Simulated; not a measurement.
# AlPO4 (P3_121): the host for defect calculations, part 3 of 3

Aim: the runs on the perfect crystal AlPO4 (P3_121) that a defect calculation needs first.

Plane-wave PAW DFT, LDA; single point of the host's primitive cell on a dense mesh (the session's first sound run).

So far: Set-up; Primitive cell on a dense mesh; Self-consistent run; Defect free supercell relaxed from its symmetric sites.

### 5. Defect free supercell relaxed from displaced atoms

This step: plane-wave PAW DFT, LDA; relaxation of the defect-free supercell from random displacements, a test of the host's stability.

pristine.rattled/input.yaml

```yaml
crystal:
  lattice:
    - [7.3282599497, 4.2309729117, 0.0]
    - [-7.3282599991, 4.2309728261, 0.0]
    - [0.0, 0.0, 10.8476366145]
  atoms:
    - { symbol: Al, position: [0.1538190875, 0.8461809125, 0.3333333333] }
    - { symbol: Al, position: [0.4871524208, 0.5128475792, 0.3333333333] }
    - { symbol: Al, position: [0.8204857542, 0.1795142458, 0.3333333333] }
    - { symbol: Al, position: [0.1538190875, 0.307638175, 0.6666666667] }
    - { symbol: Al, position: [0.4871524208, 0.9743048417, 0.6666666667] }
    - { symbol: Al, position: [0.8204857542, 0.6409715083, 0.6666666667] }
    - { symbol: Al, position: [0.0256951583, 0.5128475792, 0.0] }
    - { symbol: Al, position: [0.3590284917, 0.1795142458, 0.0] }
    - { symbol: Al, position: [0.692361825, 0.8461809125, 0.0] }
    - { symbol: P, position: [0.153520982, 0.846479018, 0.8333333333] }
    - { symbol: P, position: [0.4868543153, 0.5131456847, 0.8333333333] }
    - { symbol: P, position: [0.8201876487, 0.1798123513, 0.8333333333] }
    - { symbol: P, position: [0.153520982, 0.307041964, 0.1666666667] }
    - { symbol: P, position: [0.4868543153, 0.9737086307, 0.1666666667] }
    - { symbol: P, position: [0.8201876487, 0.6403752973, 0.1666666667] }
    - { symbol: P, position: [0.0262913693, 0.5131456847, 0.5] }
    - { symbol: P, position: [0.3596247027, 0.1798123513, 0.5] }
    - { symbol: P, position: [0.692958036, 0.846479018, 0.5] }
    - { symbol: O, position: [0.2257587478, 0.1851969331, 0.1197085146] }
    - { symbol: O, position: [0.5590920811, 0.8518635998, 0.1197085146] }
    - { symbol: O, position: [0.8924254144, 0.5185302665, 0.1197085146] }
    - { symbol: O, position: [0.1481364002, 0.7072284814, 0.4530418479] }
    - { symbol: O, position: [0.4814697335, 0.3738951481, 0.4530418479] }
    - { symbol: O, position: [0.8148030669, 0.0405618147, 0.4530418479] }
    - { symbol: O, position: [0.2927715186, 0.4409079189, 0.7863751813] }
    - { symbol: O, position: [0.6261048519, 0.1075745856, 0.7863751813] }
    - { symbol: O, position: [0.9594381853, 0.7742412522, 0.7863751813] }
    - { symbol: O, position: [0.1481364002, 0.4409079189, 0.5469581521] }
    - { symbol: O, position: [0.4814697335, 0.1075745856, 0.5469581521] }
    - { symbol: O, position: [0.8148030669, 0.7742412522, 0.5469581521] }
    - { symbol: O, position: [0.2927715186, 0.8518635998, 0.2136248187] }
    - { symbol: O, position: [0.6261048519, 0.5185302665, 0.2136248187] }
    - { symbol: O, position: [0.9594381853, 0.1851969331, 0.2136248187] }
    - { symbol: O, position: [0.2257587478, 0.0405618147, 0.8802914854] }
    - { symbol: O, position: [0.5590920811, 0.7072284814, 0.8802914854] }
    - { symbol: O, position: [0.8924254144, 0.3738951481, 0.8802914854] }
    - { symbol: O, position: [0.2386817432, 0.0623713767, 0.3942738334] }
    - { symbol: O, position: [0.5720150766, 0.7290380433, 0.3942738334] }
    - { symbol: O, position: [0.9053484099, 0.39570471, 0.3942738334] }
    - { symbol: O, position: [0.2709619567, 0.8429770333, 0.7276071667] }
    - { symbol: O, position: [0.60429529, 0.5096437, 0.7276071667] }
    - { symbol: O, position: [0.9376286233, 0.1763103667, 0.7276071667] }
    - { symbol: O, position: [0.1570229667, 0.4279849234, 0.0609405] }
    - { symbol: O, position: [0.4903563, 0.0946515901, 0.0609405] }
    - { symbol: O, position: [0.8236896333, 0.7613182568, 0.0609405] }
    - { symbol: O, position: [0.2709619567, 0.4279849234, 0.2723928333] }
    - { symbol: O, position: [0.60429529, 0.0946515901, 0.2723928333] }
    - { symbol: O, position: [0.9376286233, 0.7613182568, 0.2723928333] }
    - { symbol: O, position: [0.1570229667, 0.7290380433, 0.9390595] }
    - { symbol: O, position: [0.4903563, 0.39570471, 0.9390595] }
    - { symbol: O, position: [0.8236896333, 0.0623713767, 0.9390595] }
    - { symbol: O, position: [0.2386817432, 0.1763103667, 0.6057261666] }
    - { symbol: O, position: [0.5720150766, 0.8429770333, 0.6057261666] }
    - { symbol: O, position: [0.9053484099, 0.5096437, 0.6057261666] }
basis:
  ecutwfc: 420
  xc_grid: 2
hamiltonian:
  xc: lda
kpoints:
  mp_grid: { grid: [1, 1, 1] }
scf:
  occupations: { method: fermi_dirac, width: 0.01 }
  max_iter: 80
output:
  forces: true
relax:
  f_tol: 0.01
  max_steps: 120
  random_displacement: { amplitude: 0.08, seed: 57 }
checkpoint:
  write: "../pristine.rattled.run"
  compress: false
  write_wavefunctions: false
  write_every: 100000
```

Command:

```
$ dft run input.yaml --threads 4 --pin off --max-ram 7536MiB --backend cpu --events-out ev --progress --plain --runs-dir out
```

Numbers of over 12 decimals in the logs are rounded to 6 here.

The log of the run:

```text
[...]
Crystal: 54 atoms, lattice volume = 672.676 Å³
Basis set: ecut = 420 eV, 13135 PW (Γ), exchange–correlation on 120×120×150 points (8 copies of the dense FFT grid, shifted against one another)
Bands: 198, of which v1, the nominal top of the filled ones, is band 144 counted from 1 (143 counted from 0)
Symmetry: 1 space group operations
k-points: 1
[...]
SCF iter   1: F=—  HF=-31188.594341 eV  |F-HF|=—  |Δ(HF+E_count)|=         —  Δρ=1.34e-2  dr2=1.09e0  ethr=1.77e-3  ⟨swp⟩=7.0  Hψ=1040  notcnv=0  defer=33
[...]
SCF iter   7: F=-31188.264620 eV  HF=-31188.264621 eV  |F-HF|=1.47e-6  |Δ(HF+E_count)|=   5.07e-6  Δρ=2.12e-5  dr2=2.33e-6  ethr=8.68e-10  ⟨swp⟩=6.0  Hψ=671  notcnv=0
SCF 1 converged in 7 iterations: F = -31188.264620 eV  dr2 = 2.33e-6
[...]
relax step   1: F+E_penalty+E_count = -31188.26461952 eV  Δ(F+E_penalty+E_count) = +0.000e0 eV  max|allowed force component| = 7.609e0 eV/Å  Δτ_max = 0.0000 Å  (7 SCF iters, dr2 threshold 2.50e-6 eV, accepted)
[...]
relax step   2: F+E_penalty+E_count = -31191.35833393 eV  Δ(F+E_penalty+E_count) = -3.094e0 eV  max|allowed force component| = 4.413e0 eV/Å  Δτ_max = 0.0521 Å  (6 SCF iters, dr2 threshold 1.00e-4 eV, accepted)
relax step   3: F+E_penalty+E_count = -31193.61581537 eV  Δ(F+E_penalty+E_count) = -2.257e0 eV  max|allowed force component| = 7.401e-2 eV/Å  Δτ_max = 0.0795 Å  (7 SCF iters, dr2 threshold 1.00e-4 eV, accepted)
relax step   4: F+E_penalty+E_count = -31193.62147683 eV  Δ(F+E_penalty+E_count) = -5.661e-3 eV  max|allowed force component| = 2.748e-3 eV/Å  Δτ_max = 0.0273 Å  (7 SCF iters, dr2 threshold 3.42e-7 eV, accepted)
[...]
SCF iter   2: F=-31193.621477 eV  HF=-31193.621477 eV  |F-HF|=2.92e-9  |Δ(HF+E_count)|=   2.68e-9  Δρ=1.34e-6  dr2=1.29e-8  ethr=1.33e-11  ⟨swp⟩=4.0  Hψ=457  notcnv=0
SCF 5 converged in 2 iterations: F = -31193.621477 eV  dr2 = 1.29e-8
relax step   5: F+E_penalty+E_count = -31193.62147684 eV  Δ(F+E_penalty+E_count) = -6.417e-9 eV  max|allowed force component| = 2.741e-3 eV/Å  Δτ_max = 0.0000 Å  (2 SCF iters, accepted)
SCF converged after 2 iterations
Free energy (F): -31193.621477 eV
[...]
Internal energy: -31193.621477 eV  (E = F + TS)
E sigma→0 (E₀):  -31193.621477 eV
Fermi energy:    5.135429 eV
[...]
--- Forces (eV/Å), atoms counted from 1 ---
  atom   1  Al     0.00219702     0.00057517    -0.00096280
  atom   2  Al     0.00175500     0.00098928    -0.00103286
  atom   3  Al     0.00097815    -0.00098429     0.00007271
  atom   4  Al    -0.00094647     0.00124443     0.00048530
  atom   5  Al    -0.00107534     0.00062626     0.00014479
  atom   6  Al    -0.00076821     0.00239198     0.00191690
  atom   7  Al    -0.00179995    -0.00206361    -0.00003996
  atom   8  Al    -0.00097349    -0.00126991    -0.00091897
  atom   9  Al    -0.00092134    -0.00030265    -0.00045851
  atom  10  P     -0.00184147     0.00008930    -0.00020590
  atom  11  P     -0.00205811    -0.00091397     0.00040312
  atom  12  P     -0.00157043     0.00006478     0.00027249
  atom  13  P      0.00082262    -0.00161361    -0.00051290
  atom  14  P      0.00133207    -0.00121687    -0.00112345
  atom  15  P      0.00184898    -0.00242312    -0.00158337
  atom  16  P      0.00123654     0.00271057    -0.00039742
  atom  17  P      0.00119029    -0.00016961     0.00096756
  atom  18  P      0.00050662     0.00156279     0.00132204
  atom  19  O     -0.00026911    -0.00169148     0.00009825
  atom  20  O      0.00054276     0.00273393     0.00014962
  atom  21  O      0.00038306     0.00066504     0.00100122
  atom  22  O      0.00055654    -0.00109899    -0.00110197
  atom  23  O     -0.00031338    -0.00041508     0.00008195
  atom  24  O     -0.00127382    -0.00062568     0.00017327
  atom  25  O     -0.00072594    -0.00090838    -0.00237933
  atom  26  O     -0.00069728     0.00040982     0.00036940
  atom  27  O      0.00060518    -0.00026774     0.00018893
  atom  28  O     -0.00050168    -0.00020058    -0.00058215
  atom  29  O     -0.00006204    -0.00070365     0.00029941
  atom  30  O     -0.00064408    -0.00024757    -0.00056556
  atom  31  O      0.00255457     0.00067910     0.00182032
  atom  32  O     -0.00040676     0.00104577     0.00113330
  atom  33  O     -0.00024050     0.00024947     0.00177647
  atom  34  O      0.00068829     0.00010311    -0.00014498
  atom  35  O      0.00042841    -0.00142440    -0.00012980
  atom  36  O     -0.00012894     0.00050839     0.00020252
  atom  37  O     -0.00084522     0.00036680    -0.00098760
  atom  38  O     -0.00134136    -0.00079748    -0.00056676
  atom  39  O     -0.00179006    -0.00232018     0.00064207
  atom  40  O      0.00230286    -0.00069364    -0.00210211
  atom  41  O      0.00050580     0.00011681    -0.00105685
  atom  42  O     -0.00074160     0.00004480    -0.00257310
  atom  43  O      0.00007230    -0.00020390    -0.00090401
  atom  44  O     -0.00042255    -0.00081561    -0.00042074
  atom  45  O      0.00094763     0.00154064    -0.00218389
  atom  46  O      0.00065320     0.00130990     0.00051486
  atom  47  O     -0.00151016     0.00099778     0.00129020
  atom  48  O     -0.00170561     0.00229364     0.00078973
  atom  49  O      0.00146969     0.00102531     0.00034035
  atom  50  O      0.00026762    -0.00037517     0.00127269
  atom  51  O      0.00117197     0.00107226    -0.00011417
  atom  52  O      0.00005900    -0.00119790     0.00003403
  atom  53  O      0.00102616    -0.00004703     0.00254918
  atom  54  O     -0.00053201    -0.00042977     0.00274073
  max |Σ_I F_I| component: 4.77e-6 eV/Å
--- Relaxed structure (5 steps of the walk, 5 accepted, 0 SCFs on fresh bases) ---
  F+E_penalty+E_count = -31193.62147684 eV   max|allowed force component| = 2.741e-3 eV/Å
  atoms:
    - { symbol: Al, position: [0.154406, 0.846165, 0.334068] }
    - { symbol: Al, position: [0.487766, 0.512834, 0.333920] }
    - { symbol: Al, position: [0.821301, 0.179532, 0.333837] }
    - { symbol: Al, position: [0.154733, 0.307912, 0.667430] }
    - { symbol: Al, position: [0.488077, 0.974644, 0.667218] }
    - { symbol: Al, position: [0.821359, 0.641256, 0.667193] }
    - { symbol: Al, position: [0.026282, 0.513058, 0.000584] }
    - { symbol: Al, position: [0.359757, 0.179778, 0.000603] }
    - { symbol: Al, position: [0.692821, 0.846296, 0.000743] }
    - { symbol: P, position: [0.154334, 0.846784, 0.833930] }
    - { symbol: P, position: [0.487822, 0.513405, 0.833934] }
    - { symbol: P, position: [0.821014, 0.179953, 0.834030] }
    - { symbol: P, position: [0.154245, 0.307362, 0.167240] }
    - { symbol: P, position: [0.487374, 0.973854, 0.167271] }
    - { symbol: P, position: [0.820714, 0.640427, 0.167362] }
    - { symbol: P, position: [0.027053, 0.513181, 0.500595] }
    - { symbol: P, position: [0.360308, 0.179924, 0.500658] }
    - { symbol: P, position: [0.693724, 0.846597, 0.500499] }
    - { symbol: O, position: [0.226439, 0.185674, 0.120056] }
    - { symbol: O, position: [0.558962, 0.851668, 0.120031] }
    - { symbol: O, position: [0.892697, 0.518657, 0.119970] }
    - { symbol: O, position: [0.149005, 0.707076, 0.453473] }
    - { symbol: O, position: [0.482100, 0.373733, 0.453374] }
    - { symbol: O, position: [0.815672, 0.040431, 0.453294] }
    - { symbol: O, position: [0.293917, 0.441427, 0.786849] }
    - { symbol: O, position: [0.627257, 0.108015, 0.786669] }
    - { symbol: O, position: [0.960528, 0.774764, 0.786624] }
    - { symbol: O, position: [0.148846, 0.441191, 0.547932] }
    - { symbol: O, position: [0.482285, 0.107996, 0.547733] }
    - { symbol: O, position: [0.815577, 0.774616, 0.547727] }
    - { symbol: O, position: [0.293434, 0.852271, 0.214406] }
    - { symbol: O, position: [0.626786, 0.518430, 0.214404] }
    - { symbol: O, position: [0.960313, 0.185314, 0.214258] }
    - { symbol: O, position: [0.226243, 0.040614, 0.881163] }
    - { symbol: O, position: [0.559889, 0.707292, 0.881082] }
    - { symbol: O, position: [0.893037, 0.373890, 0.881073] }
    - { symbol: O, position: [0.239119, 0.062123, 0.395171] }
    - { symbol: O, position: [0.572779, 0.728894, 0.394900] }
    - { symbol: O, position: [0.906310, 0.395557, 0.394895] }
    - { symbol: O, position: [0.272143, 0.843569, 0.728395] }
    - { symbol: O, position: [0.605385, 0.510062, 0.728276] }
    - { symbol: O, position: [0.938847, 0.176493, 0.728595] }
    - { symbol: O, position: [0.157617, 0.428457, 0.061701] }
    - { symbol: O, position: [0.490953, 0.095005, 0.061696] }
    - { symbol: O, position: [0.824115, 0.761727, 0.061956] }
    - { symbol: O, position: [0.271711, 0.428169, 0.272978] }
    - { symbol: O, position: [0.605206, 0.094607, 0.272901] }
    - { symbol: O, position: [0.938288, 0.761022, 0.273133] }
    - { symbol: O, position: [0.157471, 0.729064, 0.939557] }
    - { symbol: O, position: [0.491157, 0.395738, 0.939529] }
    - { symbol: O, position: [0.824015, 0.062368, 0.939798] }
    - { symbol: O, position: [0.239581, 0.176761, 0.606381] }
    - { symbol: O, position: [0.572740, 0.843387, 0.606064] }
    - { symbol: O, position: [0.905919, 0.509877, 0.606088] }
```

Elapsed: 11 s, on 4 threads of Intel Xeon Platinum 8259CL at 2.50GHz (Skylake/Cascade Lake), shared host; peak memory 0.75 GiB.

Relaxation path:

| step | energy less that of the first step (eV) | largest force component (eV/Å) |
| --- | --- | --- |
| 1 | 0.0000 | 7.6091 |
| 2 | -3.0937 | 4.4130 |
| 3 | -5.3512 | 0.0740 |
| 4 | -5.3569 | 0.0027 |
| 5 | -5.3569 | 0.0027 |

The relaxation ends 99 meV an atom lower than the displaced start, with a largest force component of 0.0027 eV/Å.

### 6. Summary of results

```json
{"supercell relaxed in its symmetry less the displaced and relaxed one": "0.000 eV", "energy an atom at the zone centre alone less that on the dense mesh": "0.001 eV"}
```

What this shows: Step 5: The energy fell by 5.357 eV from the randomly displaced start; against the sites as typed, O20 ends farthest off, by 0.01 Å, once the mean shift is taken out. The displaced cell ends within 0.01 eV of the symmetric one relaxed in its symmetry, so no lower structure shows in this supercell. All at zero temperature.

[Logs are printed without paths, hosts, clocks, repeated set-up lines and the standing remarks that a program may print on its own settings, such as how far it seeks lower states.]

[Hosts, paths, dates, database ids (printed as entryN), source tags and the programs' standing remarks are cut or masked in the printed files.]

[Runs of the host that timed out are not shown.]

[For some hosts the program warned that the k-mesh of the response run may be too coarse for force constants and the static dielectric constant; such warnings are not always shown.]
